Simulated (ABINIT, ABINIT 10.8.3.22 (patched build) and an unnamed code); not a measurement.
## SrCl2 (Fm-3m): one GW calculation in two programs

At matched settings, how closely do two programs agree for SrCl2 (Fm-3m)?

Method: PBE and many-body steps on it, plane waves, in ABINIT 10.8.3.22 (patched build) and the unnamed code.

### Step 1. The structure

The structure is cubic, space group Fm-3m (No. 225). Conventional cell: a = 6.977 Å, b = 6.977 Å, c = 6.977 Å, α = 90.00°, β = 90.00°, γ = 90.00°. Sr has 8 Cl at 3.02 Å nearest. Nearest to Cl lie 4 Sr at 3.02 Å. Farther neighbours and most contacts between anions are not listed.

The cell and positions come from the Crystallography Open Database and are kept as given unless a step says otherwise.

### Step 2. Empty states on the mesh, 2×2×2 mesh, 163 bands

This step: ABINIT 10.8.3.22 (patched build); DFT, PBE, plane waves, norm-conserving pseudopotentials.

The sums over transitions need many empty states on a uniform mesh; this step solves for them.

run.abi

```
acell 3*1.0 Angstrom
rprim 
  -0.000000000000 3.488350000000 3.488350000000
  3.488350000000 -0.000000000000 3.488350000000
  3.488350000000 3.488350000000 -0.000000000000
ntypat 2
znucl 38 17
natom 3
typat 1 2 2
xred 
  0.000000000000 0.000000000000 0.000000000000
  0.250000000000 0.250000000000 0.250000000000
  0.750000000000 0.750000000000 0.750000000000
pp_dirpath "pseudos"
pseudos "Sr.upf, Cl.upf"
ecut 28
ngkpt 2 2 2
nshiftk 1
shiftk 0 0 0
kptopt 1
chksymbreak 0
iscf -2
irdden 1
istwfk *1
nband 163
nbdbuf 14
tolwfr 1e-09
nstep 60
prtvol 0
indata_prefix "in"
outdata_prefix "out"
tmpdata_prefix "tmp"
```

Run with:

```sh
> abinit run.abi > log
```

Numbers of over 12 decimals in the logs are rounded to 6 here.

Log:

```text
.Version 10.8.3.22 of ABINIT. v10.8.2 released Aug 2026.

 Symmetries : space group Fm -3 m (#225); Bravais cF (face-center cubic)
[... echo of the input left out ...]
== DATASET  1 ==================================================================
-   mpi_nproc: 1, omp_nthreads: -1 (-1 if OMP is not activated)

--- !DatasetInfo
iteration_state: {dtset: 1, }
dimensions: {natom: 3, nkpt: 3, mband: 163, nsppol: 1, nspinor: 1, nspden: 1, mpw: 4088, }
cutoff_energies: {ecut:  28.0, pawecutdg:  -1.0, }
[...]
2.64195    2.68519    2.68519    2.68519    2.77694    2.80786    2.81252    2.81252
   2.84292    2.84292    2.84292    2.91767    2.91780    2.91829    2.93530    2.93631
   2.93764    2.93837    2.94532
 prteigrs : prtvol=0 or 1, do not print more k-points.

== END DATASET(S) ==============================================================
================================================================================

 -outvars: echo values of variables after computation  --------
            nband         163
             nkpt           3
          spgroup         225
 [... the other variables as echoed above ...]

 Calculation completed.
```

It took 78 s on 1 MPI rank of Arm Neoverse V1, shared host; peak memory 0.11 GiB.

Numbers from this step:

```
gap                                                           : 5.343 eV
k of the valence top                                          : 0.5, 0.5, 0
k of the conduction bottom                                    : 0, 0, 0
least direct gap                                              : 5.512 eV
k points computed                                             : 3
lowest point of the top converged band, above the valence top : 73.8969 eV
```

On this mesh the gap is 5.343 eV.

The density comes from a self-consistent run that is not shown.

### Step 3. Screening, 2×2×2 mesh, 68 bands, screening to 114.3 eV

The RPA dielectric matrix is built and inverted for each q.

This step: RPA screening on PBE, plane waves, norm-conserving pseudopotentials.

run.abi, as its differences from that of step 2:

```diff
@@ -21,10 +21,11 @@
 chksymbreak 0
-iscf -2
-irdden 1
 istwfk *1
-nband 163
-nbdbuf 14
-tolwfr 1e-09
-nstep 60
-prtvol 0
+occopt 1
+irdwfk 1
+optdriver 3
+nband 68
+ecuteps 4.2
+inclvkb 2
+awtr 1
+symchi 1
 indata_prefix "in"
```

Run with:

```sh
> abinit run.abi > log
```

Log:

```text
.Version 10.8.3.22 of ABINIT. v10.8.2 released Aug 2026.

 Symmetries : space group Fm -3 m (#225); Bravais cF (face-center cubic)
[... echo of the input left out ...]
== DATASET  1 ==================================================================
-   mpi_nproc: 1, omp_nthreads: -1 (-1 if OMP is not activated)

--- !DatasetInfo
iteration_state: {dtset: 1, }
dimensions: {natom: 3, nkpt: 3, mband: 68, nsppol: 1, nspinor: 1, nspden: 1, mpw: 4088, }
cutoff_energies: {ecut:  28.0, pawecutdg:  -1.0, }
electrons: {nelect:   2.40000000E+01, charge:   0.00000000E+00, occopt:   1.00000000E+00, tsmear:   1.00000000E-02, }

 SCREENING: Calculation of the susceptibility and dielectric matrices

 Based on a program developped by R.W. Godby, V. Olevano, G. Onida, and L. Reining.
 Incorporated in ABINIT by V. Olevano, G.-M. Rignanese, and M. Torrent.
.Using double precision arithmetic ; gwpc =  8

[... cell and pseudopotentials left out ...]
--------------------------------------------------------------------------------

 ==== K-mesh for the wavefunctions ====
 Number of points in the irreducible wedge :     3
[... list of points left out ...]
 Together with 48 symmetry operations and time-reversal symmetry
 yields     8 points in the full Brillouin Zone.

 ==== Q-mesh for the screening function ====
 Number of points in the irreducible wedge :     3
[... list of points left out ...]
 Together with 48 symmetry operations and time-reversal symmetry
 yields     8 points in the full Brillouin Zone.

 setmesh: FFT mesh size selected  =    32x   32x   32
          total number of points  =        32768

 vcoul_init : cutoff-mode = AUXILIARY_FUNCTION
 q-points for optical limit:   1
     1)      0.000010    0.000020    0.000030

- screening: taking advantage of time-reversal symmetry
- Maximum band index for partially occupied states nbvw = 12
- Remaining bands to be divided among processors   nbcw = 56
- Number of bands treated by each node ~56

 Number of electrons calculated from density =   24.0000; Expected =   24.0000
 average of density, n =  0.041891
 r_s =    1.7862
 omega_plasma =   19.7432 [eV]

 calculating chi0 at frequencies [eV] :
  1    0.000000E+00    0.000000E+00
  2    0.000000E+00    1.974321E+01

--------------------------------------------------------------------------------
  q-point number  1        q = ( 0.000000, 0.000000, 0.000000) [r.l.u.]
--------------------------------------------------------------------------------
[... chi0 elements left out ...]
 For q-point:  0.000010 0.000020 0.000030
  dielectric constant =   2.8636
  dielectric constant without local fields =   3.3705

  Average fulfillment of the sum rule on Im[epsilon] for q-point    1 :     60.57  [%]
[... wings left out ...]
  q-point number  2        q = ( 0.500000, 0.000000, 0.000000) [r.l.u.]
--------------------------------------------------------------------------------
[... chi0 elements left out ...]
  Average fulfillment of the sum rule on Im[epsilon] for q-point    2 :     69.26  [%]

 [... 1 further q-points ...]
```

Elapsed: 10 s, on 1 MPI rank; peak memory 0.2 GiB.

Numbers from this step:

```
ε∞ with local fields, on this mesh, along the program's q direction : 2.864
the same without local fields                                       : 3.370
plasma frequency                                                    : 19.74 eV
plane waves in the screening matrix                                 : 259
```

Local fields lower ε∞ by 15 %. On a Γ-centred mesh this coarse the value itself is usually too large, while a short band sum pulls it down.

### Step 4. ABINIT, norm-conserving, Godby-Needs plasmon pole

The self-energy is evaluated for the states that the input lists, and the levels follow from it, in one-shot runs by the linearised quasiparticle equation.

This step: G0W0 on PBE, plane waves, norm-conserving pseudopotentials.

run.abi, as its differences from that of step 3:

```diff
@@ -24,8 +24,17 @@
 irdwfk 1
-optdriver 3
+optdriver 4
 nband 68
+gwcalctyp 0
+ecutsigx 28
+symsigma 1
+nkptgw 2
+kptgw 
+  0.5000000000 0.5000000000 0.0000000000
+  0.0000000000 0.0000000000 0.0000000000
+bdgw 
+  10 14
+  10 15
 ecuteps 4.2
-inclvkb 2
-awtr 1
-symchi 1
+irdscr 1
+ppmodel 1
 indata_prefix "in"
```

Run with:

```sh
> abinit run.abi > log
```

Log:

```text
.Version 10.8.3.22 of ABINIT. v10.8.2 released Aug 2026.

 Symmetries : space group Fm -3 m (#225); Bravais cF (face-center cubic)
[... echo of the input left out ...]
== DATASET  1 ==================================================================
-   mpi_nproc: 1, omp_nthreads: -1 (-1 if OMP is not activated)

--- !DatasetInfo
iteration_state: {dtset: 1, }
dimensions: {natom: 3, nkpt: 3, mband: 68, nsppol: 1, nspinor: 1, nspden: 1, mpw: 4088, }
cutoff_energies: {ecut:  28.0, pawecutdg:  -1.0, }
electrons: {nelect:   2.40000000E+01, charge:   0.00000000E+00, occopt:   1.00000000E+00, tsmear:   1.00000000E-02, }

 SIGMA: Calculation of the GW corrections

 Based on a program developped by R.W. Godby, V. Olevano, G. Onida, and L. Reining.
 Incorporated in ABINIT by V. Olevano, G.-M. Rignanese, and M. Torrent.
.Using double precision arithmetic ; gwpc =  8

[... cell and pseudopotentials left out ...]
--------------------------------------------------------------------------------

 ==== K-mesh for the wavefunctions ====
 Number of points in the irreducible wedge :     3
[... list of points left out ...]
 Together with 48 symmetry operations and time-reversal symmetry
 yields     8 points in the full Brillouin Zone.

 ==== Q-mesh for screening function ====
 Number of points in the irreducible wedge :     3
[... list of points left out ...]
 Together with 48 symmetry operations and time-reversal symmetry
 yields     8 points in the full Brillouin Zone.

 vcoul_init : cutoff-mode = AUXILIARY_FUNCTION
 q-points for optical limit:   1
     1)      0.000010    0.000020    0.000030
 setmesh: FFT mesh size selected  =    45x   45x   45
          total number of points  =        91125

 Number of electrons calculated from density =   24.0000; Expected =   24.0000
 average of density, n =  0.041891
 r_s =    1.7862
 omega_plasma =   19.7432 [eV]

 === KS Band Gaps ===
  >>>> For spin  1
   Minimum direct gap =   5.5119 [eV], located at k-point      :   0.5000  0.5000  0.0000
   Fundamental gap    =   5.3429 [eV], Top of valence bands at :   0.5000  0.5000  0.0000
                                       Bottom of conduction at :   0.0000  0.0000  0.0000
 SIGMA fundamental parameters:
 PLASMON POLE MODEL  1
 number of plane-waves for SigmaX                 4015
 number of plane-waves for SigmaC and W            259
 number of plane-waves for wavefunctions          4015
 number of bands                                    68
 number of independent spin polarizations            1
 number of spinorial components                      1
 number of k-points in IBZ                           3
 number of q-points in IBZ                           3
 number of symmetry operations                      48
 number of k-points in BZ                            8
 number of q-points in BZ                            8
 number of frequencies for dSigma/dE                 9
 frequency step for dSigma/dE [eV]                0.25
 number of omega for Sigma on real axis              0
 max omega for Sigma on real axis  [eV]           0.00
 zcut for avoiding poles [eV]                     0.10

 EPSILON^-1 parameters (SCR file):
 dimension of the eps^-1 matrix on file            259
 dimension of the eps^-1 matrix used               259
 number of plane-waves for wavefunctions          4015
 number of bands                                    68
 number of q-points in IBZ                           3
 number of frequencies                               2
 number of real frequencies                          1
 number of imag frequencies                          1

 matrix elements of self-energy operator (all in [eV])

 Perturbative Calculation

--- !SelfEnergy_ee
iteration_state: {dtset: 1, }
kpoint     : [   0.500,    0.500,    0.000, ]
spin       : 1
KS_gap     :    5.512
QP_gap     :    7.830
Delta_QP_KS:    2.318
data: !SigmaeeData |
     Band     E0 <VxcDFT>   SigX SigC(E0)      Z dSigC/dE  Sig(E)    E-E0       E
       10   1.271 -14.390 -18.136   2.509   0.812  -0.232 -15.394  -1.004   0.267
       11   1.271 -14.390 -18.136   2.509   0.812  -0.232 -15.394  -1.004   0.267
       12   1.668 -14.805 -18.519   2.521   0.811  -0.232 -15.773  -0.968   0.699
       13   7.179  -8.452  -4.054  -2.836   0.864  -0.158  -7.103   1.350   8.529
       14   8.722 -11.003  -5.545  -3.057   0.855  -0.170  -8.951   2.052  10.774

--- !SelfEnergy_ee
iteration_state: {dtset: 1, }
kpoint     : [   0.000,    0.000,    0.000, ]
spin       : 1
KS_gap     :    5.677
QP_gap     :    7.662
Delta_QP_KS:    1.985
data: !SigmaeeData |
     Band     E0 <VxcDFT>   SigX SigC(E0)      Z dSigC/dE  Sig(E)    E-E0       E
       10   1.333 -14.472 -18.305   2.556   0.812  -0.232 -15.508  -1.036   0.297
       11   1.333 -14.472 -18.305   2.556   0.812  -0.232 -15.508  -1.036   0.297
       12   1.333 -14.472 -18.305   2.556   0.812  -0.232 -15.508  -1.036   0.297
       13   7.010  -7.720  -3.616  -3.005   0.864  -0.158  -6.771   0.949   7.960
       14   7.776  -9.730  -4.691  -2.946   0.860  -0.163  -7.930   1.800   9.575
       15   7.776  -9.730  -4.691  -2.946   0.860  -0.163  -7.930   1.800   9.575

== END DATASET(S) ==============================================================
================================================================================

 -outvars: echo values of variables after computation  --------
           etotal      0.0000000000E+00
            nband          68
             nkpt           3
          spgroup         225
 [... the other variables as echoed above ...]

 Calculation completed.
```

Wall time 12 s (1 MPI rank); peak memory 0.22 GiB.

Numbers from this step:

```
G0W0 gap on the points computed              : 7.261 eV
starting gap on the mesh                     : 5.343 eV
k of the valence top                         : 0.5, 0.5, 0
k of the conduction bottom                   : 0, 0, 0
Z at the valence top                         : 0.811
Z at the conduction bottom                   : 0.864
least direct G0W0 gap on the computed points : 7.663 eV
```

The gap on the mesh goes from 5.34 eV to 7.26 eV, a correction of +1.92 eV.

### Step 5. Screening, 2×2×2 mesh, 68 bands, screening to 114.3 eV

This step: RPA screening on PBE, plane waves, norm-conserving pseudopotentials.

run.abi, as its differences from that of step 4:

```diff
@@ -24,17 +24,14 @@
 irdwfk 1
-optdriver 4
+optdriver 3
 nband 68
-gwcalctyp 0
-ecutsigx 28
-symsigma 1
-nkptgw 2
-kptgw 
-  0.5000000000 0.5000000000 0.0000000000
-  0.0000000000 0.0000000000 0.0000000000
-bdgw 
-  10 14
-  10 15
 ecuteps 4.2
-irdscr 1
-ppmodel 1
+inclvkb 2
+awtr 1
+symchi 1
+gwcalctyp 2
+nfreqre 16
+freqremax 40 eV
+nfreqim 8
+spmeth 1
+nomegasf 120
 indata_prefix "in"
```

Run with:

```sh
> abinit run.abi > log
```

Log:

```text
.Version 10.8.3.22 of ABINIT. v10.8.2 released Aug 2026.

 Symmetries : space group Fm -3 m (#225); Bravais cF (face-center cubic)
[... echo of the input left out ...]
== DATASET  1 ==================================================================
-   mpi_nproc: 1, omp_nthreads: -1 (-1 if OMP is not activated)

--- !DatasetInfo
iteration_state: {dtset: 1, }
dimensions: {natom: 3, nkpt: 3, mband: 68, nsppol: 1, nspinor: 1, nspden: 1, mpw: 4088, }
cutoff_energies: {ecut:  28.0, pawecutdg:  -1.0, }
electrons: {nelect:   2.40000000E+01, charge:   0.00000000E+00, occopt:   1.00000000E+00, tsmear:   1.00000000E-02, }

 SCREENING: Calculation of the susceptibility and dielectric matrices

 Based on a program developped by R.W. Godby, V. Olevano, G. Onida, and L. Reining.
 Incorporated in ABINIT by V. Olevano, G.-M. Rignanese, and M. Torrent.
.Using double precision arithmetic ; gwpc =  8

[... cell and pseudopotentials left out ...]
--------------------------------------------------------------------------------

 ==== K-mesh for the wavefunctions ====
 Number of points in the irreducible wedge :     3
[... list of points left out ...]
 Together with 48 symmetry operations and time-reversal symmetry
 yields     8 points in the full Brillouin Zone.

 ==== Q-mesh for the screening function ====
 Number of points in the irreducible wedge :     3
[... list of points left out ...]
 Together with 48 symmetry operations and time-reversal symmetry
 yields     8 points in the full Brillouin Zone.

 setmesh: FFT mesh size selected  =    32x   32x   32
          total number of points  =        32768

 vcoul_init : cutoff-mode = AUXILIARY_FUNCTION
 q-points for optical limit:   1
     1)      0.000010    0.000020    0.000030

- screening: taking advantage of time-reversal symmetry
- Maximum band index for partially occupied states nbvw = 12
- Remaining bands to be divided among processors   nbcw = 56
- Number of bands treated by each node ~56

 Number of electrons calculated from density =   24.0000; Expected =   24.0000
 average of density, n =  0.041891
 r_s =    1.7862
 omega_plasma =   19.7432 [eV]

 calculating chi0 at frequencies [eV] :
  1    0.000000E+00    0.000000E+00
  2    2.666667E+00    0.000000E+00
  3    5.333333E+00    0.000000E+00
[...]
23    0.000000E+00    5.028253E+01
 24    0.000000E+00    7.079835E+01

--------------------------------------------------------------------------------
  q-point number  1        q = ( 0.000000, 0.000000, 0.000000) [r.l.u.]
--------------------------------------------------------------------------------
[... chi0 elements left out ...]
  [... further frequencies ...]

 No. of calculated frequencies >  15, stop printing
 For q-point:  0.000010 0.000020 0.000030
  dielectric constant =   2.8665
  dielectric constant without local fields =   3.3743

  Average fulfillment of the sum rule on Im[epsilon] for q-point    1 :     60.57  [%]
[... wings left out ...]
  q-point number  2        q = ( 0.500000, 0.000000, 0.000000) [r.l.u.]
--------------------------------------------------------------------------------
[... chi0 elements left out ...]
  [... further frequencies ...]

 No. of calculated frequencies >  15, stop printing
  Average fulfillment of the sum rule on Im[epsilon] for q-point    2 :     69.27  [%]

 [... 1 further q-points ...]
```

Wall time 13 s (1 MPI rank); peak memory 0.34 GiB.

This step gave:

```
ε∞ with local fields, on this mesh, along the program's q direction : 2.866
the same without local fields                                       : 3.374
plasma frequency                                                    : 19.74 eV
plane waves in the screening matrix                                 : 259
```

[end of part 1 of 2]

[Paths, hosts, dates, memory and timing lines, banners, echoed tables and standing remarks are left out of the program output.]

[Logs are printed without paths, hosts, clocks, repeated set-up lines and the standing remarks that a program may print on its own settings, such as how far it seeks lower states.]

[Runs of the session that timed out or met a known fault of the program may be left out.]

[Hosts, paths, dates, database ids (printed as entryN), source tags and the programs' standing remarks are cut or masked in the printed files.]

[G0W0 gaps are taken among the corrected bands and points alone; a level outside them can change the order at an edge.]

[Where the unnamed code stands beside ABINIT at settings called matched, ABINIT's density can come from a denser mesh and the files from another edition; pairs whose starting gaps differed by over 0.03 eV were left out, so agreement reads better than it is.]
